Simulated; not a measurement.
## V2O5 (layers cut from the bulk crystal): the gap up the ladder of methods

Wanted: a ladder of band gaps for V2O5 (layers cut from the bulk crystal), cheapest first.

Main program and level: unnamed code; density functionals, hybrids and G0W0, plane waves, PAW.

This is a report of a sequence of runs, with most program output left out.

**1. Starting point**

The cell holds 14 atoms: 10 O and 4 V. Cell: a = 6.232 Å, b = 6.445 Å, c = 32.300 Å, α = 90.0°, β = 90.0°, γ = 75.5°. It derives from V2O5. Vacuum lies along c.

The structure was relaxed with PBEsol-D3(BJ). The runs that relaxed it are not among those shown. The Coulomb interaction is cut off across the vacuum.

**2. PBEsol on the 4×4×1 mesh**

The cheap functional maps the bands first; the places of the edges decide which points the dearer methods must see.

This step: DFT, PBEsol, plane waves, PAW; PAW set soft_1.

Contents of input.yaml:

```yaml
crystal:
  lattice:
    - [6.2321272406, 0.0138519239, 0.0]
    - [1.6050157544, 6.2422893518, 0.0]
    - [0.0, 0.0, 32.3]
  atoms:
    - { symbol: O, position: [0.6548563055, 0.8853358069, 0.4299229422] }
    - { symbol: O, position: [0.9652492083, 0.307019585, 0.4410496874] }
    - { symbol: O, position: [0.0088111111, 0.8787485282, 0.4777852016] }
    - { symbol: V, position: [0.7191148331, 0.8830084327, 0.4767225207] }
    - { symbol: V, position: [0.8686038878, 0.3376915269, 0.486295923] }
    - { symbol: O, position: [0.659620787, 0.1868788248, 0.4930962243] }
    - { symbol: O, position: [0.7583868568, 0.6100831308, 0.4948866658] }
    - { symbol: O, position: [0.3379892575, 0.5249390607, 0.5051133342] }
    - { symbol: O, position: [0.4367553273, 0.9481433666, 0.5069037757] }
    - { symbol: V, position: [0.2277722265, 0.7973306645, 0.513704077] }
    - { symbol: V, position: [0.3772612812, 0.2520137588, 0.5232774793] }
    - { symbol: O, position: [0.0875650032, 0.2562736632, 0.5222147984] }
    - { symbol: O, position: [0.131126906, 0.8280026064, 0.5589503126] }
    - { symbol: O, position: [0.4415198088, 0.2496863845, 0.5700770578] }
  periodic: [true, true, false]
kpoints:
  mp_grid: { grid: [4, 4, 1] }
  band_path:
    path: [[0, 0, 0], [0.5, 0, 0], [0.5, 0.5, 0], [0, 0.5, 0], [0, 0, 0]]
    npoints: 10
hamiltonian:
  xc: pbesol
  pseudopotentials: { kind: paw, paw: { folder: soft_1 }, xc_functional: pbe }
scf:
  occupations: { method: fermi_dirac, width: 0.02 }
  n_extra_bands: 8
output:
  eigenvalues: true
  forces: true
  stress: true
  write_density: true
  write_potential: true
  elf: true
  volumetric_format: npy
```

Run with:

```sh
> dft run input.yaml --threads 2 --pin off --max-ram 73728MiB --backend cuda --events-out ev --progress --plain --runs-dir out --devices 1 --max-vram 13GiB
```

Wall time 16 s (1 × NVIDIA H100 80GB HBM3 (shared by 6 runs) with 2 threads of AMD EPYC 7R13 (Zen 3), shared host); peak memory 1.5 GiB.

This step gave:

| Quantity | Value |
| --- | --- |
| filled bands | 56 |
| gap | 2.293 eV |
| valence top at | S |
| conduction bottom at | k = (0.500, 0.400, 0.000) |
| least direct gap | 2.302 eV |
| cell height | 32.3 Å |
| thickness between outer atoms | 4.527 Å |
| ionisation potential (top face) | 8.878 eV |
| electron affinity (top face) | 6.586 eV |

The gap is indirect, with the least direct gap 0.010 eV higher.

**3. PBEsol+SOC on the 4×4×1 mesh**

Spin-orbit coupling can split or shift the edges; a non-collinear run measures by how much.

This step: DFT, PBEsol with spin-orbit coupling, plane waves, PAW; PAW set soft_1.

Edit input.yaml of step 2 so:

```diff
@@ -24,10 +24,19 @@
   band_path:
-    path: [[0, 0, 0], [0.5, 0, 0], [0.5, 0.5, 0], [0, 0.5, 0], [0, 0, 0]]
-    npoints: 10
+    path:
+      - [0.0, 0.0, 0.0]
+      - [0.5, 0.0, 0.0]
+      - [0.5, 0.5, 0.0]
+      - [0.0, 0.5, 0.0]
+      - [0.5, 0.4, 0.0]
+      - [0.5, 0.45, 0.0]
+    npoints: 1
 hamiltonian:
   xc: pbesol
-  pseudopotentials: { kind: paw, paw: { folder: soft_1 }, xc_functional: pbe }
+  pseudopotentials: { kind: paw_fr, paw: { folder: soft_1 }, xc_functional: pbe }
 scf:
-  occupations: { method: fermi_dirac, width: 0.02 }
-  n_extra_bands: 8
+  occupations: { method: fixed }
+  n_extra_bands: 16
+magnetization:
+  noncollinear: true
+  spin_orbit: true
 output:
```

It took 15 s on 1 × NVIDIA H100 80GB HBM3 (shared by 6 runs) with 2 threads; peak memory 2.9 GiB; 19 s of CPU time.

This step gave:

| Item | Value |
| --- | --- |
| gap | 2.292 eV |
| valence top at | S |
| conduction bottom at | k = (0.500, 0.400, 0.000) |
| least direct gap | 2.302 eV |
| cell height | 32.3 Å |
| thickness between outer atoms | 4.527 Å |
| ionisation potential (top face) | 8.878 eV |
| electron affinity (top face) | 6.586 eV |

The gap is that of PBEsol.

**4. HSE06 on the 4×4×1 mesh**

HSE06 mixes in a quarter of exact exchange at short range. Exchange couples all pairs of k points, which makes a full band path dear, so levels are read on the mesh and at chosen points.

This step: DFT, HSE06, plane waves, PAW; PAW set soft_1.

Edit input.yaml of step 3 so:

```diff
@@ -33,17 +33,8 @@
 hamiltonian:
-  xc: pbesol
-  pseudopotentials: { kind: paw_fr, paw: { folder: soft_1 }, xc_functional: pbe }
+  xc: hse06
+  pseudopotentials: { kind: paw, paw: { folder: soft_1 } }
 scf:
   occupations: { method: fixed }
-  n_extra_bands: 16
-magnetization:
-  noncollinear: true
-  spin_orbit: true
+  n_extra_bands: 8
 output:
   eigenvalues: true
-  forces: true
-  stress: true
-  write_density: true
-  write_potential: true
-  elf: true
-  volumetric_format: npy
```

Elapsed: 2.8 min, on 1 × NVIDIA H100 80GB HBM3 (shared by 6 runs) with 2 threads; peak memory 3.3 GiB.

Numbers from this step:

```yaml
gap: 3.795 eV
valence_top_at: S
conduction_bottom_at: k = (0.500, 0.400, 0.000)
least_direct_gap: 3.798 eV
ionisation_potential_top_face: 9.903 eV
electron_affinity_top_face: 6.108 eV
```

The gap stands +1.50 eV against PBEsol.

**5. G0W0@PBEsol, 4×4×1 mesh, 1494 empty bands, screening to 65 eV, PAW set soft_1 files**

Now the one-shot GW correction: screening in the RPA, then the self-energy of the levels asked for. This step takes PAW set soft_1 files.

This step: G0W0 on PBEsol, plane waves, PAW; PAW set soft_1.

Edit input.yaml of step 4 so:

```diff
@@ -23,18 +23,13 @@
   mp_grid: { grid: [4, 4, 1] }
-  band_path:
-    path:
-      - [0.0, 0.0, 0.0]
-      - [0.5, 0.0, 0.0]
-      - [0.5, 0.5, 0.0]
-      - [0.0, 0.5, 0.0]
-      - [0.5, 0.4, 0.0]
-      - [0.5, 0.45, 0.0]
-    npoints: 1
 hamiltonian:
-  xc: hse06
-  pseudopotentials: { kind: paw, paw: { folder: soft_1 } }
+  xc: pbesol
+  pseudopotentials: { kind: paw, paw: { folder: soft_1 }, xc_functional: pbe }
 scf:
   occupations: { method: fixed }
-  n_extra_bands: 8
-output:
-  eigenvalues: true
+  convergence: { dr2_threshold: 1.0e-10 }
+gw:
+  n_empty_bands: 1494
+  ecut_chi: 65.0
+  qp_bands: [v4, c4]
+  qp_kpoints: band_edges
+  screening: { model: contour_deformation }
```

Run time: 2.7 min. Hardware: 1 × NVIDIA H100 80GB HBM3 (shared by 6 runs) with 2 threads; peak memory 12 GiB; 4.3 min of CPU time.

Numbers from this step:

* bands summed: 1550
* plane waves in the screening matrix: 1481
* G0W0 gap on the mesh: 4.867 eV
* k of the valence top: -0.5, -0.5, 0
* k of the conduction bottom: -0.5, -0.5, 0
* starting gap on the mesh: 2.310 eV
* least direct G0W0 gap on the computed points: 4.867 eV

The gap on the mesh goes from 2.31 eV to 4.87 eV, a correction of +2.56 eV. The program marks an edge row as in doubt. Between the two edge states, bare exchange in place of the xc potential would open the gap by 12.70 eV, and correlation takes back 10.14 eV.

**6. Gap and cost by level**

Times are wall times on 1 × NVIDIA H100 80GB HBM3 (shared by 6 runs) with 2 threads of AMD EPYC 7R13 (Zen 3), shared host, good to a factor of about two. G0W0 rows are gaps on the mesh, lowered by the amount that the mesh misses the start's edges, a rough step that assumes the same correction there, and left as they are where G0W0 moved an edge. Each GW time includes its own self-consistent start, and the row with a band path holds that path's cost.

```csv
level,mesh,"empty bands, cutoff",gap (eV),least direct gap (eV),time
PBEsol,4×4×1,-,2.29,2.30,16 s
PBEsol+SOC,4×4×1,-,2.29,2.30,15 s
HSE06,4×4×1,-,3.79,3.80,2.8 min
G0W0@PBEsol,4×4×1,"1494, 65 eV",4.85,-,2.7 min
```

**7. Results**

* PBEsol: 2.29 eV
* PBEsol+SOC: 2.29 eV
* HSE06: 3.79 eV
* G0W0@PBEsol: 4.85 eV (1550 bands)
* how G0W0 is read: gap on the mesh, lowered by the amount that the mesh misses the start's edges, a rough step that assumes the same correction there
* known limits: not at the basis limit; coarse mesh for a sheet; no spin polarisation; d states lean on the start

**Reading.** No functional comes within 0.25 eV of G0W0@PBEsol. Of the functionals, HSE06 lies nearest G0W0@PBEsol (−1.05 eV). Spin-orbit coupling changes the PBEsol gap by −0.0003 eV; only rows marked SOC hold it. Bands and cutoff are finite, so the gap is not at the basis limit. The miss can reach some tenths of an eV and take either sign; the mesh is an error of its own. The mesh in the plane is coarse for a sheet; gap and any exciton binding can still move on denser ones. The runs have no spin polarisation. For a closed low-spin shell that is the natural state; where a d or f shell is open it is a constraint, and the gap is then not the crystal's own. With d states at the gap, one-shot GW leans hard on its start. The program marks a band-edge row as in doubt, so the gap is less sure than its digits.

[Paths, hosts, dates, memory and timing lines, banners, echoed tables and standing remarks are left out of the program output.]

[Logs are printed without paths, hosts, clocks, repeated set-up lines and the standing remarks that a program may print on its own settings, such as how far it seeks lower states.]

[Runs of the session that timed out or met a known fault of the program may be left out.]

[Cells called generated may have been cut or substituted from an entry of the Crystallography Open Database or the Materials Project.]

[Hosts, paths, dates, database ids (printed as entryN), source tags and the programs' standing remarks are cut or masked in the printed files.]
